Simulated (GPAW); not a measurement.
# Ti K ELNES/XANES of BaTiO3 (P4mm) from DFT, part 2 of 3

Aim: the near-edge shape at the Ti K edge of BaTiO3 (P4mm), and what the core hole does to it.

GPAW 26.7.0; X-ray absorption from dipole matrix elements to empty bands, plane-wave PAW PBE.

So far. Step 2 (Ground state of the crystal): The mesh shows a gap of 1.81 eV, so the hole is first treated in a charged cell, without the excited electron. Step 3 (Spectrum without a core hole, Ti atom 2): Main maxima below 30 eV (height): 3.6 eV (0.48), 4.9 eV (0.48), 13.2 eV (2.26), 18.6 eV (2.24) and 26.1 eV (2.36). A K edge sees empty p states. The weak features of the first eV are p character mixed into the empty d bands; the main 4p edge lies above them.

The database entry behind the starting cell differs from later determinations by our own check (c/a about 0.6 % short), so it need not match the best structure at ambient conditions.

## (5) Spectrum with FCH, Ti atom 2

The holes are 6.9 Å apart. In GPAW the data set carries the hole's charge, so charge=0 means a charged cell and charge=-1 a neutral one. The excited electron is left out and a uniform background balances the charge. After the field has converged, empty bands are computed with the density fixed and the dipole matrix elements are summed.

xas.py

```python
import numpy as np
from ase import Atoms
from ase.parallel import parprint, paropen
from gpaw import GPAW, PW, FermiDirac, Mixer, MixerDif, setup_paths
from gpaw.test import gen
setup_paths.insert(0, '.')
gen('Ti', name='fch1s', xcname='PBE', corehole=(1, 0, 1), write_xml=True)
from gpaw.mpi import world
world.barrier()

atoms = Atoms('Ba4Ti4O12',
    cell=[[3.9998, 3.9998, 4.018],
     [-3.9998, 3.9998, -4.018],
     [-3.9998, 3.9998, 4.018]],
    scaled_positions=[[0, 0, 0],
     [0.5, 0.5, 0],
     [0, 0.5, 0.5],
     [0.5, 0, 0.5],
     [0.5, 0.005, 0.995],
     [0, 0.505, 0.995],
     [0.5, 0.505, 0.495],
     [0, 0.005, 0.495],
     [0.25, 0.9915, 0.2585],
     [0.75, 0.4915, 0.2585],
     [0.25, 0.4915, 0.7585],
     [0.75, 0.9915, 0.7585],
     [0.25, 0.7415, 0.0085],
     [0.75, 0.2415, 0.0085],
     [0.25, 0.2415, 0.5085],
     [0.75, 0.7415, 0.5085],
     [0.5, 0.2405, 0.7595],
     [0, 0.7405, 0.7595],
     [0.5, 0.7405, 0.2595],
     [0, 0.2405, 0.2595]],
    pbc=True)
atoms.calc = calc = GPAW(legacy_gpaw=True, mode=PW(500, force_complex_dtype=True), xc='PBE', setups={4: 'fch1s'},
    kpts={'size': (3, 3, 3), 'gamma': True}, occupations=FermiDirac(0.02),
    charge=0, mixer=Mixer(0.1, 5, 50), maxiter=150,
    convergence={'density': 0.0001, 'eigenstates': 1e-6}, txt='scf.txt')
energy = atoms.get_potential_energy() + calc.get_reference_energy()
ef = calc.get_fermi_level()
out = dict(energy=energy, fermi=ef, forces=atoms.get_forces().tolist())
parprint(f'all-electron energy {energy:.4f} eV, Fermi level {ef:.4f} eV')
ev = np.array([[calc.get_eigenvalues(k, s) for k in range(len(calc.get_ibz_k_points()))] for s in range(calc.get_number_of_spins())])
out['homo'], out['lumo'], out['counts'] = ev[ev < ef].max(), ev[ev > ef].min(), sorted(set((ev < ef).sum((0, 2)).tolist()))
out['filled'] = (ev[:, 0] < ef).sum(1).tolist()

from ase.units import Ha
from gpaw.xas import dipole_matrix_elements
nb = int(calc.get_number_of_electrons() / 2) + 176
top, nb = nb, nb + 8 + nb // 12
nscf = calc.fixed_density(kpts={'size': (4, 4, 4), 'gamma': True}, nbands=nb,
    convergence={'bands': top, 'eigenstates': 5e-3}, maxiter=60, txt='nscf.txt')
cell = atoms.cell.array
ops = [cell.T @ U.T @ np.linalg.inv(cell.T) for U in nscf.wfs.kd.symmetry.op_scc]
filled = [80]  # bands filled in the ground state, by spin
E = np.arange(-6, 34, 0.1)
fwhm = np.interp(E, [4, 25], [0.94, 3.5])
Y, X, zero, highest = 0, 0, 1e9, 1e9
for spin in range(nscf.get_number_of_spins()):
    wfs = nscf.wfs
    mine = wfs.bd.get_slice()  # this rank's bands
    A = dipole_matrix_elements(wfs.setups[4])
    eps = np.zeros((wfs.kd.nibzkpts, nb))
    d = np.zeros((3, A.shape[1], wfs.kd.nibzkpts, nb), complex)
    for kpt in wfs.kpt_u:
        if kpt.s == spin and 4 in kpt.P_ani:
            eps[kpt.k, mine] = kpt.eps_n * Ha
            d[:, :, kpt.k, mine] = (kpt.weight * wfs.nspins / 2) ** 0.5 * np.inner(A, kpt.P_ani[4])
    world.sum(eps)
    world.sum(d)
    T = np.einsum('amkn,bmkn->abkn', d, d.conj()).real
    T = sum(np.einsum('ai,ijkn,bj->abkn', R, T, R) for R in ops) / len(ops)
    empty = np.ones_like(eps, bool) & (np.arange(nb) >= filled[spin])
    zero, highest = min(zero, eps[empty].min()), min(highest, eps[:, top - 1].min())
    lines = [(eps, T, empty)] if spin == 0 else lines + [(eps, T, empty)]
for eps, T, empty in lines:
    f = np.einsum('aakn->akn', T).reshape(3, -1)
    x = eps.ravel() - zero
    w = np.interp(x, E, fwhm) / 2.35482
    g = np.exp(-0.5 * ((E[:, None] - x) / w) ** 2) / (w * (2 * np.pi) ** 0.5)
    Y = Y + (f * empty.ravel()) @ g.T
    X = X + (f * ~empty.ravel()) @ g.T
out.update(E=E.round(2).tolist(), xas=Y.tolist(), xes=X.tolist(), zero=zero, valid=highest - zero, nk=len(eps), nb=nb)
for i in range(0, len(E), 10):
    parprint(f'{E[i]:7.2f}', *(f'{v:10.3e}' for v in Y[:, i]))
import json
with paropen('out.json', 'w') as f:
    json.dump(out, f)
```

On the command line:

```bash
$ OMP_NUM_THREADS=1 mpirun -n 8 gpaw python xas.py
```

Numbers of over 12 decimals in the logs are rounded to 6 here.

Output:

```text
Input parameters:
  convergence: {density: 0.0001,
                eigenstates: 1e-06}
  kpts: {gamma: True,
         size: (3, 3, 3)}
  maxiter: 150
  mixer: {backend: pulay,
          beta: 0.1,
          method: separate,
          nmaxold: 5,
          weight: 50}
  mode: {ecut: 500.0,
         force_complex_dtype: True,
         name: pw}
  occupations: {fixmagmom: False,
                name: fermi-dirac,
                width: 0.02}
  setups: {4: fch1s}
  xc: PBE

Initialize ...

[... PAW data sets ...]

Reference energy: -997502.066939  # eV

Spin-paired calculation

[... convergence settings ...]
Symmetries present (total): 2
  [... symmetry matrices ...]

27 k-points: 3 x 3 x 3 Monkhorst-Pack grid
10 k-points in the irreducible part of the Brillouin zone
       k-points in crystal coordinates                weights
   0:     0.00000000    0.00000000    0.00000000          1/27
   1:     0.00000000    0.33333333   -0.33333333          2/27
   2:     0.00000000    0.33333333    0.00000000          4/27
   3:     0.00000000    0.33333333    0.33333333          2/27
   4:     0.33333333   -0.33333333    0.33333333          2/27
   5:     0.33333333    0.00000000    0.00000000          2/27
   6:     0.33333333    0.00000000    0.33333333          4/27
   7:     0.33333333    0.33333333   -0.33333333          2/27
   8:     0.33333333    0.33333333    0.00000000          4/27
   9:     0.33333333    0.33333333    0.33333333          4/27

Wave functions: Plane wave expansion
  Cutoff energy: 500.000 eV
  Number of coefficients (min, max): 6510, 6555
  Pulay-stress correction: 0.000000 eV/Ang^3 (de/decut=0.000000)
  Using FFTW library
  Wavefunction extrapolation:
    Improved wavefunction reuse through dual PAW basis

Occupation numbers: Fermi-Dirac:
  width: 0.0200  # eV

Eigensolver
   Davidson(niter=2)

Densities:
  Coarse grid: 36*36*36 grid
  Fine grid: 72*72*72 grid
  Total Charge: 1.000000

Density mixing:
  Method: separate
  Backend: pulay
  Linear mixing parameter: 0.1
  old densities: 5
  Width of damping distribution: 1.1
  Damping of long wavelength oscillations: 50

[... Hamiltonian set-up ...]
Number of atoms: 20
Number of atomic orbitals: 120
Number of bands in calculation: 100
Number of valence electrons: 160
Bands to converge: occupied

... initialized

Initializing position-dependent things.

Density initialized from atomic densities
Creating initial wave functions:
  100 bands from LCAO basis set

                     Ti

                  O  O
                      O Ba
           Ti   O    Ti  O

                   O         O
           O      Ti O
               Ba       Ba
                O O

                   O  Ba

Atomic positions and initial magnetic moments

Positions:
   0 Ba     0.000000    0.000000    0.000000    ( 0.0000,  0.0000,  0.0000)
   1 Ba     0.000000    3.999800    0.000000    ( 0.0000,  0.0000,  0.0000)
   2 Ba    -3.999800    3.999800    0.000000    ( 0.0000,  0.0000,  0.0000)
   3 Ba     0.000000    3.999800    4.018000    ( 0.0000,  0.0000,  0.0000)
   4 Ti    -1.999900    5.999700    5.986820    ( 0.0000,  0.0000,  0.0000)
   5 Ti    -5.999700    5.999700    1.968820    ( 0.0000,  0.0000,  0.0000)
   6 Ti    -1.999900    5.999700    1.968820    ( 0.0000,  0.0000,  0.0000)
[...]
17 O     -5.999700    5.999700    0.076342    ( 0.0000,  0.0000,  0.0000)
  18 O     -1.999900    5.999700    0.076342    ( 0.0000,  0.0000,  0.0000)
  19 O     -1.999900    1.999900    0.076342    ( 0.0000,  0.0000,  0.0000)

Unit cell:
           periodic     x           y           z      points  spacing
  1. axis:    yes    3.999800    3.999800    4.018000    36     0.1571
  2. axis:    yes   -3.999800    3.999800   -4.018000    36     0.1575
  3. axis:    yes   -3.999800    3.999800    4.018000    36     0.1575

  Lengths:   6.938381   6.938381   6.938381
  Angles:   70.774205  70.405927 109.594073

Effective grid spacing dv^(1/3) = 0.1766

iter:   1  -193.176307
iter:   2  -182.896371   -0.81  -1.00
iter:   3  -175.971617   -1.24  -1.04
iter:   4  -173.068402   -0.85  -1.18
iter:   5  -172.567858   -1.65  -1.45
iter:   6  -172.101667   -2.24  -1.51
iter:   7  -172.703392   -2.04  -1.62
iter:   8  -172.419715   -2.74  -1.86
iter:   9  -172.246428   -3.16  -2.08
iter:  10  -172.128146   -2.78  -2.24
iter:  11  -172.124060   -3.57  -2.71
iter:  12  -172.123866c  -4.44  -2.87
iter:  13  -172.124096c  -4.35  -2.89
iter:  14  -172.123842c  -4.29  -3.05
iter:  15  -172.123642c  -5.52  -3.27
iter:  16  -172.123563c  -5.35  -3.39
iter:  17  -172.123604c  -5.95  -3.48
iter:  18  -172.123603c  -6.88c -3.64
iter:  19  -172.123611c  -6.32c -3.78
iter:  20  -172.123610c  -7.05c -4.16c

Converged after 20 iterations.

Dipole moment: (0.000003, 0.000003, -4.722446) |e|*Ang

Energy contributions relative to reference atoms: (reference = -997502.066939)

Kinetic:       +111.317671
Potential:     -138.946053
External:        +0.000000
XC:            -144.977244
Entropy (-ST):   -0.000000
Local:           +0.482016
SIC:             +0.000000
--------------------------
Free energy:   -172.123610
Extrapolated:  -172.123610

Showing only first 2 kpts
 Kpt  Band  Eigenvalues  Occupancy
  0    78      7.39509    2.00000
  0    79      7.45812    2.00000
  0    80      8.38454    0.00000
  0    81      8.55572    0.00000

  1    78      7.00982    2.00000
  1    79      7.21663    2.00000
  1    80      8.78828    0.00000
[...]
Fermi level: 7.95352

Gap: 0.870 eV
Transition (v -> c):
  (s=0, k=4, n=79, [0.33, -0.33, 0.33]) -> (s=0, k=0, n=80, [0.00, 0.00, 0.00])
Direct/indirect transitions are different
Direct gap: 0.926 eV
Transition at: (s=0, k=0, n=79, [0.00, 0.00, 0.00])

Forces in eV/Ang:
  0 Ba   -0.07036   -0.07036    0.08168
  1 Ba   -0.07039    0.07053    0.08168
  2 Ba    0.07053    0.07053    0.08164
  3 Ba    0.07053   -0.07039    0.08168
  4 Ti    0.00004    0.00004   -0.54119
  5 Ti    0.00006    0.00005   -0.13633
  6 Ti    0.00001    0.00001   -0.46899
[...]
17 O    -0.00003   -0.00009    0.30087
 18 O    -0.00006   -0.00006   -0.71686
 19 O    -0.00009   -0.00003    0.30087
Scalar-relativistic atomic PBE calculation for Ti (Titanium, Z=22)
Core hole in 1s state (1s occupation: 1.0)
600 radial gridpoints.
|------------------------------------------------|
|------------------------------------------------|
[... the atom generator's iteration count ...]

Energy contributions:
-------------------------
Kinetic:     +674.447474
XC:           -35.419629
Potential:  -1308.910167
-------------------------
Total:       -669.882321

state      eigenvalue         ekin         rmax
-----------------------------------------------
1s^1.0 :  -188.328446   241.595575        0.045
2s^2.0 :   -22.066272    44.136720        0.261
2p^6.0 :   -19.008306    43.727640        0.209
3s^2.0 :    -2.998602     9.442615        0.829
3p^6.0 :    -2.109826     8.339293        0.841
3d^2.0 :    -0.656112     5.317940        0.856
4s^2.0 :    -0.453889     1.327875        2.530
4p^0.0 :    -0.294989     0.947178        2.971
-----------------------------------------------
(units: Bohr and Hartree)

Generating PAW setup
Kinetic energy of the core from tauc = 595.323382
Cutoffs:
rc(s)=2.400
rc(p)=2.000
rc(d)=2.000
rc(vbar)=1.800
rc(comp)=2.300
rc(nct)=2.400

Kinetic energy of the core states: 592.234858
Charge: 1.0
Core electrons: 9.0
Valence electrons: 12.0
Pseudo-core charge: 0.000000
Shape function alpha=1.890
Pseudo-electron charge 5.313599
state    eigenvalue         norm
--------------------------------
3s(2) :    -2.998602     0.216592
4s(2) :    -0.453889     1.019903
3p(6) :    -2.109826     0.333325
4p(0) :    -0.294989     0.968752
3d(2) :    -0.656112     0.420330
*d    :     0.343888
--------------------------------

Diagonalizing with gridspacing h=0.050

state   all-electron     PAW
-------------------------------
3s:      -2.998602    -2.998884
3p:      -2.109826    -2.110472
3d:      -0.656112    -0.656704
*f:                   -0.028297
-------------------------------
all-electron energy -997674.1905 eV, Fermi level 7.9535 eV
[...]
31.00  4.181e-07  4.181e-07  3.991e-07
  32.00  4.227e-07  4.227e-07  4.033e-07
  33.00  4.240e-07  4.240e-07  4.026e-07
```

Run time: 2.5 min. Hardware: 8 MPI ranks of Arm Neoverse V2, shared host; peak memory 0.56 GiB; 20 min of CPU time.

The Ti K spectrum, Ti atom 2, full core hole (charged cell) (energy from the lowest empty level; intensity scaled to a mean of 1 over the first 20 eV; polarised curves are means over the symmetry-equivalent atoms):

```csv
E (eV),isotropic,ε ⊥ c,ε ∥ c
-2.0,0.00,0.00,0.00
-1.0,0.00,0.00,0.00
0.0,0.01,0.01,0.00
1.0,0.01,0.01,0.02
2.0,0.18,0.08,0.39
3.0,0.12,0.09,0.17
4.0,0.15,0.15,0.16
5.0,0.44,0.41,0.50
6.0,0.35,0.33,0.37
7.0,0.18,0.19,0.16
8.0,0.18,0.19,0.17
9.0,0.14,0.15,0.13
10.0,0.14,0.14,0.13
11.0,0.30,0.29,0.31
12.0,0.96,0.92,1.03
13.0,2.13,2.05,2.27
14.0,2.58,2.56,2.61
15.0,2.40,2.43,2.33
16.0,2.30,2.33,2.23
17.0,2.19,2.22,2.13
18.0,2.10,2.14,2.02
19.0,2.12,2.17,2.03
20.0,2.02,2.07,1.91
21.0,1.83,1.88,1.72
22.0,1.78,1.83,1.69
23.0,1.92,1.96,1.83
24.0,2.07,2.11,2.00
25.0,2.16,2.19,2.09
26.0,2.15,2.18,2.08
27.0,2.03,2.06,1.95
28.0,1.80,1.84,1.73
29.0,1.53,1.56,1.47
30.0,1.32,1.34,1.28
31.0,1.25,1.27,1.21
32.0,1.26,1.28,1.22
```

Main maxima below 30 eV (height): 2.4 eV (0.23), 5.3 eV (0.48), 14.0 eV (2.58) and 25.4 eV (2.17). A K edge sees empty p states. The first eV above the zero hold little dipole weight, as the lowest empty bands are of d character; the main edge, of 4p character, rises through 0.6 near 12 eV above the zero.

The hole costs E(hole) − E(ground) = 4976.26 eV, and the lowest empty level of the hole cell on the spectrum's mesh lies at 8.38 eV, which puts the zero at 4984.65 eV. One term is added: -22.82 eV, since the hole is spin-paired here and a spin-polarised one costs that much less in the free atom (computed apart). The photon energy is then 4961.83 eV. The tabulated edge of the element is 4966 eV. The functional and the charged cell's background leave an error of a few eV in such absolute values.

[end of part 2 of 3]

[Banner, clock and machine lines of the logs are left out without a mark of their own.]

[Logs are printed without paths, hosts, clocks, repeated set-up lines and the standing remarks that a program may print on its own settings, such as how far it seeks lower states.]

[Hosts, paths, dates, database ids (printed as entryN), source tags and the programs' standing remarks are cut or masked in the printed files.]

[Lists of maxima count a maximum above −3 eV only where it reaches 4 % of the highest in the window and stands out from its surroundings by 2 % of it (1.5 % where it reaches 55 %); shoulders and weaker maxima are passed over, and of the rest the first, up to two pre-edge ones and the few strongest are named.]

[This study's Quantum ESPRESSO runs used version 7.5.]
